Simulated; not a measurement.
# MnSO (model structure): what the settings do to the optical spectrum

Aim: to see which settings the spectrum of MnSO (model structure) depends on, and what each costs. The cell was made here by substitution or stacking, whether or not such a phase is known.

Main program and level: unnamed code; DFT, PBE, plane-wave PAW, default files, scalar-relativistic, independent-particle optical response without local fields.

In doubt: masses and optical values from hybrid runs of this build are listed as unsure, which bears on optical spectra.

### Step 1. Set-up

The cell holds 3 atoms: 1 Mn, 1 S and 1 O. Cell: a = 3.227 Å, b = 3.227 Å, c = 28.085 Å, α = 90.0°, β = 90.0°, γ = 60.0°. The O of the upper face replaced by S in a single layer of MnO2. Vacuum lies along c. The height across the vacuum is the one that the program set for its solve, not the one typed.

### Step 2. Relaxation

Spectra hang on bond lengths, so the cell is first brought to its minimum.

This step: DFT, PBE, plane-wave PAW, default files, scalar-relativistic, relaxation.

input.yaml

```yaml
crystal:
  lattice:
    - [3.22689228, 0.0, 0.0]
    - [1.61344614, 2.7945707, 0.0]
    - [0.0, 0.0, 17.89689073]
  atoms:
    - { symbol: Mn, position: [0.66666667, 0.66666667, 0.5], spin: 4.0 }
    - { symbol: S, position: [0.0, 0.0, 0.55985891] }
    - { symbol: O, position: [0.33333333, 0.33333333, 0.44014109] }
  periodic: [true, true, false]
magnetization:
  spin_polarized: true
kpoints:
  mp_grid: { grid: [9, 9, 1] }
scf:
  occupations: { method: fermi_dirac, width: 0.05 }
hamiltonian:
  xc: pbe
  pseudopotentials: { kind: paw }
output:
  forces: true
  stress: true
relax:
  f_tol: 0.02
  max_steps: 50
  cell: {}
```

Launch:

```
$ dft run input.yaml --threads 4 --pin off --max-ram 8192MiB --backend cpu --events-out ev --progress --plain --runs-dir out
```

Numbers of over 12 decimals in the logs are rounded to 6 here.

The log of the run:

```text
[...]
F+E_penalty+E_count = -5368.87839695 eV   max|allowed force component| = 6.900e-4 eV/Å   (the final SCF, on the basis selected at the relaxed cell)
  cell:  # Å, volume = 231.0960 Å³
    - [3.082425, 0, 0]
    - [1.541212, 2.669458, 0]
    - [0, 0, 28.085153]
  atoms:
    - { symbol: Mn, position: [0.666667, 0.666667, 0.311327] }
    - { symbol: S, position: [0, 0, 0.363247] }
    - { symbol: O, position: [0.333333, 0.333333, 0.281281] }
[key lines of the parts left out:]
SCF converged after 8 iterations
Magnetization: 3.0016 μB (15.0008 up, 11.9992 down)
Free energy (F): -5368.878397 eV
Fermi energy:    -6.072309 eV
P = ½ c Tr σ = -0.0065 N/m
```

It took 18 s on 4 threads of Intel Xeon 6975P-C (Granite Rapids), shared host; peak memory 0.63 GiB; 65 s of CPU time.

With the open boundary the program solves in a cell lengthened to 28.1 Å along the normal; volumes below are of that cell.

The steps of the relaxation:

```
step  energy less that of the first step (eV)  largest force component (eV/Å)  volume (Å³)
   1                                   0.0000                          5.3742       253.27
   2                                  -0.7745                          2.2792       246.31
   3                                  -0.9069                          1.2470       241.06
   4                                  -0.9675                          0.4300       229.70
   5                                  -0.9749                          0.0621       231.77
   6                                  -0.9753                          0.0069       231.44
  7*                                  -0.9707                          0.0078       231.44
   8                                  -0.9709                          0.0007       231.10
  9*                                  -0.9708                          0.0007       231.10
```

Relaxation steps marked * repeat the geometry before them on a plane-wave basis chosen anew for their cell, so energy and pressure can jump there.

The run keeps the 6 symmetry operations that it works with, so distortions that break them were not tested.

```
cell as run  before  after  change
      a (Å)   3.227  3.082  -4.5 %
      b (Å)   3.227  3.082  -4.5 %
```

The atoms that moved most (Å, along periodic axes as changes of fractional coordinates times the final cell, across vacuum about the mean position):

```
atom     dx     dy      dz  length
 Mn1  0.000  0.000  -0.205   0.205
  S2  0.000  0.000   0.182   0.182
  O3  0.000  0.000   0.023   0.023
```

Final coordinates:

```xyz
3
Lattice="3.0824 0.0000 0.0000 1.5412 2.6695 0.0000 0.0000 0.0000 28.0852" Properties=species:S:1:pos:R:3
Mn    3.0824    1.7796    8.7437
S     0.0000    0.0000   10.2018
O     1.5412    0.8898    7.8998
```

The relaxation ends with a largest force component of 6.9e-4 eV/Å.

### Step 3. Spectrum

With the density converged, the vertical transitions are summed over the zone.

This step: DFT, PBE, plane-wave PAW, default files, scalar-relativistic, independent-particle optical response without local fields.

input.yaml

```yaml
crystal:
  lattice:
    - [3.0824248416, 0.0, 0.0]
    - [1.5412124208, 2.6694582181, 0.0]
    - [0.0, 0.0, 28.0851534859]
  atoms:
    - { symbol: Mn, position: [0.6666666667, 0.6666666667, 0.3113270334], spin: 4.0 }
    - { symbol: S, position: [0.0, 0.0, 0.3632468899] }
    - { symbol: O, position: [0.3333333333, 0.3333333333, 0.2812811376] }
  periodic: [true, true, false]
magnetization:
  spin_polarized: true
kpoints:
  mp_grid: { grid: [10, 10, 1] }
scf:
  occupations: { method: gaussian, width: 0.02 }
hamiltonian:
  xc: pbe
  pseudopotentials: { kind: paw }
output:
  optics:
    e_range: [0, 10]
    de: 0.05
    sigma: 0.05
    nscf_kmesh: { grid: [18, 18, 1] }
    bands: { spectra_wanted_up_to: 10 }
```

The log of the run:

```text
[...]
Crystal: 3 atoms, lattice volume = 231.096 Å³
Basis set: ecut = 420 eV, 4461 PW (Γ)
Bands: 20, of which v1, the nominal top of the filled ones, is band 14 counted from 1 (13 counted from 0)
[...]
k-points: 14 of 100 (time reversal used)
[...]
SCF 1 converged in 20 iterations: F = -5368.878778 eV  dr2 = 2.69e-13
[...]
SCF converged after 20 iterations
Magnetization: 3.0000 μB (15.0000 up, 12.0000 down)
[...]
Free energy (F): -5368.878778 eV
[...]
Fermi energy:    -6.046586 eV
[...]
(head of the table of spectra)
# eps_inf(xx yy zz) = 4.351766 4.351766 2.258343
# eps_inf_bands = all
# eps_inf_summed_bands(xx yy zz) = 4.306776 4.306776 2.207374
# eps_inf_completed(xx yy zz) = 4.351766 4.351766 2.258343
# k_sum = mesh_cells
# eps2_relative_error = 0.0006
# eps_inf_relative_error = 0.0041
# f_sum_n_eff(xx yy zz) = 11.658583 11.658583 10.884831 of n_electrons = 27.000000
# f_sum_n_eff_momentum_only(xx yy zz) = 10.873057 10.873057 10.442585
# n_bands = 33
# n_bands_set_by = photon_energy
# valid_up_to_ev = 14.024663
# evaluated_top_ev = 97.200000
# all_electron_strengths = true
# band_completion = completed
# lanczos_steps = 10
# wanted_up_to_ev = 10.000000
# change_inside_cells = 0.0008 (estimated)
```

Run time: 24 s. Hardware: 4 threads; peak memory 1.2 GiB; 90 s of CPU time.

This step gave:

| Quantity | Value |
| --- | --- |
| magnetization | 3 μB |
| absolute magnetization | 3.207 μB |
| site moments | 2.513, -0.06840, 0.1710 μB |
| static polarisability along x | 7.491 Å |
| onset (0.5 % absorbance, or the direct gap if higher) | 0.7407 eV |
| strongest absorbance peak | 3.954 eV |
| peak absorbance | 16.03 % |
| least direct gap on the mesh | 0.7407 eV |
| bands summed | 33 |
| spectra valid up to | 14.02 eV |
| program's estimate of the k-sum error in Im epsilon | 0.06 % |
| electrons in the f-sum | 11.66 |

The absorbance of the free sheet, E ∥ x or y has structure finer than the step of the table below, so its rows give means over 0.25 eV, whole bins alone (the curve runs from 0 to 10 eV). Peaks (eV: height): 1.500: 9.24, 2.750: 11.7, 3.350: 13.2, 3.650: 11.0, 3.950: 16.0, 4.700: 11.8, 6.250: 6.84.

Table of absorbance of the free sheet, E ∥ x or y by photon energy; means over each step:

```
photon energy (eV)  absorbance of the free sheet, E ∥ x or y (%)
              0.50                                        4.8e-4
              0.75                                          1.10
              1.00                                          2.08
              1.25                                          4.06
              1.50                                          8.10
              1.75                                          6.69
              2.00                                          6.58
              2.25                                          6.38
              2.50                                          9.54
              2.75                                          10.7
              3.00                                          6.45
              3.25                                          10.7
              3.50                                          10.2
              3.75                                          9.10
              4.00                                          13.5
              4.25                                          11.0
              4.50                                          10.2
              4.75                                          10.7
              5.00                                          8.75
              5.25                                          6.39
              5.50                                          4.97
              5.75                                          5.18
              6.00                                          5.79
              6.25                                          6.44
              6.50                                          5.88
              6.75                                          5.29
              7.00                                          5.04
              7.25                                          3.15
              7.50                                          3.28
              7.75                                          2.98
              8.00                                          2.52
              8.25                                          1.70
              8.50                                          2.06
              8.75                                          3.93
              9.00                                          4.31
              9.25                                          6.43
              9.50                                          9.44
              9.75                                          8.64
```

### Step 4. PBE on a coarse mesh, 8×8×1

A hybrid is affordable only on a coarse mesh and without interpolation, so the base functional is run as a yardstick in that way too.

input.yaml, the sections that differ from step 3:

```yaml
kpoints:
  mp_grid: { grid: [6, 6, 1] }
scf:
  occupations: { method: gaussian, width: 0.02 }
  n_extra_bands: 18
output:
  optics:
    e_range: [0, 10]
    de: 0.05
    sigma: 0.15
    nscf_kmesh: { grid: [8, 8, 1] }
    kdotp_interpolation: "off"
    bands: scf
# crystal, magnetization, hamiltonian: as in step 3
```

The log of the run:

```text
[...]
Crystal: 3 atoms, lattice volume = 231.096 Å³
Basis set: ecut = 420 eV, 4461 PW (Γ)
Bands: 32, of which v1, the nominal top of the filled ones, is band 14 counted from 1 (13 counted from 0)
[...]
k-points: 7 of 36 (time reversal used)
[...]
SCF 1 converged in 21 iterations: F = -5368.873200 eV  dr2 = 4.42e-13
[...]
SCF converged after 21 iterations
Magnetization: 3.0000 μB (15.0000 up, 12.0000 down)
[...]
Free energy (F): -5368.873200 eV
[...]
Fermi energy:    -6.083642 eV
[...]
(head of the table of spectra)
# eps_inf(xx yy zz) = 4.967487 4.967487 2.205245
# eps_inf_bands = summed_by_request
# eps_inf_summed_bands(xx yy zz) = 4.967487 4.967487 2.205245
# k_sum = mesh_points (output.optics.kdotp_interpolation: off)
# eps_inf_relative_error = 0.2118
# f_sum_n_eff(xx yy zz) = 11.512727 11.512727 10.708834 of n_electrons = 27.000000
# f_sum_n_eff_momentum_only(xx yy zz) = 10.707254 10.707254 10.224009
# n_bands = 32
# valid_up_to_ev = 13.483425
# evaluated_top_ev = 96.900000
# all_electron_strengths = true
```

Elapsed: 5.5 s, on 4 threads; peak memory 0.59 GiB; 19 s of CPU time.

This step gave:

- absolute magnetization: 3.215 μB
- site moments: 2.517, -0.07170, 0.1706 μB
- static polarisability along x: 8.867 Å
- least direct gap on the mesh: 0.7430 eV
- bands summed: 32
- spectra valid up to: 13.48 eV
- electrons in the f-sum: 11.51

The sum runs over mesh points 0.29 Å⁻¹ apart with no interpolation, so peaks are partly noise of the mesh and static values carry its error.

The absorbance of the free sheet has structure finer than the step of the table below, so its rows give means over 0.5 eV, whole bins alone (the curve runs from 0 to 10 eV). Peaks (eV: height): base run 1.50: 9.24, 2.75: 11.7, 3.35: 13.2, 3.65: 11.0, 3.95: 16.0, 4.70: 11.8, 6.25: 6.84; PBE on a coarse mesh, 8×8×1 1.45: 11.8, 2.10: 9.96, 2.60: 10.3, 3.30: 11.5, 3.95: 13.8, 4.55: 13.0, 9.60: 12.1.

The runs together. Table of absorbance of the free sheet by photon energy; means over each step:

```
photon energy (eV)  base run (%)  PBE on a coarse mesh, 8×8×1 (%)
               0.5        0.0876                             1.13
               1.0          2.17                             1.84
               1.5          6.97                             7.35
               2.0          6.55                             7.33
               2.5          9.32                             8.56
               3.0          7.95                             8.92
               3.5          10.5                             9.43
               4.0          11.8                             11.8
               4.5          10.6                             11.2
               5.0          8.67                             8.09
               5.5          5.08                             5.59
               6.0          5.95                             5.66
               6.5          5.74                             5.75
               7.0          4.76                             4.83
               7.5          3.17                             3.10
               8.0          2.45                             2.66
               8.5          2.25                             2.44
               9.0          4.62                             5.01
               9.5          8.74                             9.79
```

The static polarisability goes from 7.49 to 8.87 Å and the least direct gap goes from 0.741 to 0.743 eV, in 23 % of the base run's time. The lines are 0.15 eV wide here and 0.05 eV there, which moves peaks by itself.

### Step 5. Hybrid HSE06

A hybrid functional mixes in exact exchange, which opens the gap towards quasiparticle values at a higher cost.

This step: DFT, HSE06, plane-wave PAW, default files, scalar-relativistic, independent-particle optical response without local fields.

Changes to input.yaml since step 4:

```diff
@@ -18,3 +18,3 @@
 hamiltonian:
-  xc: pbe
+  xc: hse06
   pseudopotentials: { kind: paw }
@@ -25,4 +25,3 @@
     sigma: 0.15
-    nscf_kmesh: { grid: [8, 8, 1] }
-    kdotp_interpolation: "off"
+    nscf_kmesh: { grid: [9, 9, 1] }
     bands: scf
```

The log of the run:

```text
[...]
Crystal: 3 atoms, lattice volume = 231.096 Å³
Basis set: ecut = 420 eV, 4461 PW (Γ)
Bands: 32, of which v1, the nominal top of the filled ones, is band 14 counted from 1 (13 counted from 0)
[...]
k-points: 7 of 36 (time reversal used)
[...]
SCF 5 converged in 7 iterations: F = -5368.078334 eV  dr2 = 1.13e-12
[...]
Magnetization: 3.0000 μB (15.0000 up, 12.0000 down)
[...]
Free energy (F): -5368.078334 eV
[...]
Fermi energy:    -6.612475 eV
[...]
(head of the table of spectra)
# eps_inf(xx yy zz) = 2.678212 2.678212 1.880721
# eps_inf_bands = summed_by_request
# eps_inf_summed_bands(xx yy zz) = 2.678212 2.678212 1.880721
# k_sum = mesh_points (a hybrid's exchange is known at the k-points alone)
# f_sum_n_eff(xx yy zz) = 12.834540 12.834540 11.989867 of n_electrons = 27.000000
# f_sum_n_eff_momentum_only(xx yy zz) = 9.127164 9.127164 8.793870
# n_bands = 32
# valid_up_to_ev = 10.941970
# evaluated_top_ev = 104.200000
# all_electron_strengths = true
```

It took 10 min on 4 threads; peak memory 2.6 GiB.

Read-outs, printed or worked out from the files:

```
absolute magnetization        : 3.795 μB
site moments                  : 2.908, -0.2680, 0.06329 μB
static polarisability along x : 3.751 Å
least direct gap on the mesh  : 2.217 eV
spectra valid up to           : 10.94 eV
electrons in the f-sum        : 12.83
```

The sum runs over mesh points 0.26 Å⁻¹ apart with no interpolation, so peaks are partly noise of the mesh and static values carry its error.

The absorbance of the free sheet has structure finer than the step of the table below, so its rows give means over 0.25 eV, whole bins alone (the curve runs from 0 to 10 eV). Peaks (eV: height): yardstick 1.450: 11.8, 2.100: 9.96, 2.600: 10.3, 3.300: 11.5, 3.950: 13.8, 4.550: 13.0, 9.600: 12.1; hybrid HSE06 2.550: 11.6, 3.900: 12.5, 4.400: 9.29, 4.900: 11.9, 6.250: 11.9, 6.700: 8.87, 9.050: 6.23.

The runs together. The absorbance of the free sheet by photon energy; means over each step:

```
photon energy (eV)  yardstick (%)  hybrid HSE06 (%)
              0.25        0.00109                 0
              0.50          0.551                 0
              0.75           3.55                 0
              1.00          0.891                 0
              1.25           4.22                 0
              1.50           9.65                 0
              1.75           3.78           0.00293
              2.00           8.45             0.705
              2.25           7.57              5.07
              2.50           8.80              10.1
              2.75           9.16              9.02
              3.00           8.24              9.10
              3.25           11.1              8.16
              3.50           9.00              6.74
              3.75           9.77              8.54
              4.00           13.1              10.8
              4.25           9.46              8.07
              4.50           12.4              8.56
              4.75           10.3              9.52
              5.00           7.87              9.54
              5.25           6.64              7.83
              5.50           5.27              9.37
              5.75           5.50              9.46
              6.00           5.22              11.1
              6.25           7.11              11.4
              6.50           5.64              8.16
              6.75           4.74              8.62
              7.00           5.13              7.42
              7.25           3.58              7.18
              7.50           3.24              7.10
              7.75           2.55              6.63
              8.00           2.83              6.64
              8.25           2.15              5.24
              8.50           2.02              3.83
              8.75           3.95              3.68
              9.00           4.61              5.63
              9.25           7.76              3.81
              9.50           10.4              5.11
              9.75           7.93              4.92
```

Against “PBE on a coarse mesh, 8×8×1”: The static polarisability goes from 8.87 to 3.75 Å and the least direct gap goes from 0.743 to 2.22 eV, at 114 times that run's time.

(Part 1 of 2 ends here.)

[Logs are printed without paths, hosts, clocks, repeated set-up lines and the standing remarks that a program may print on its own settings, such as how far it seeks lower states.]

[Hosts, paths, dates, database ids (printed as entryN), source tags and the programs' standing remarks are cut or masked in the printed files.]
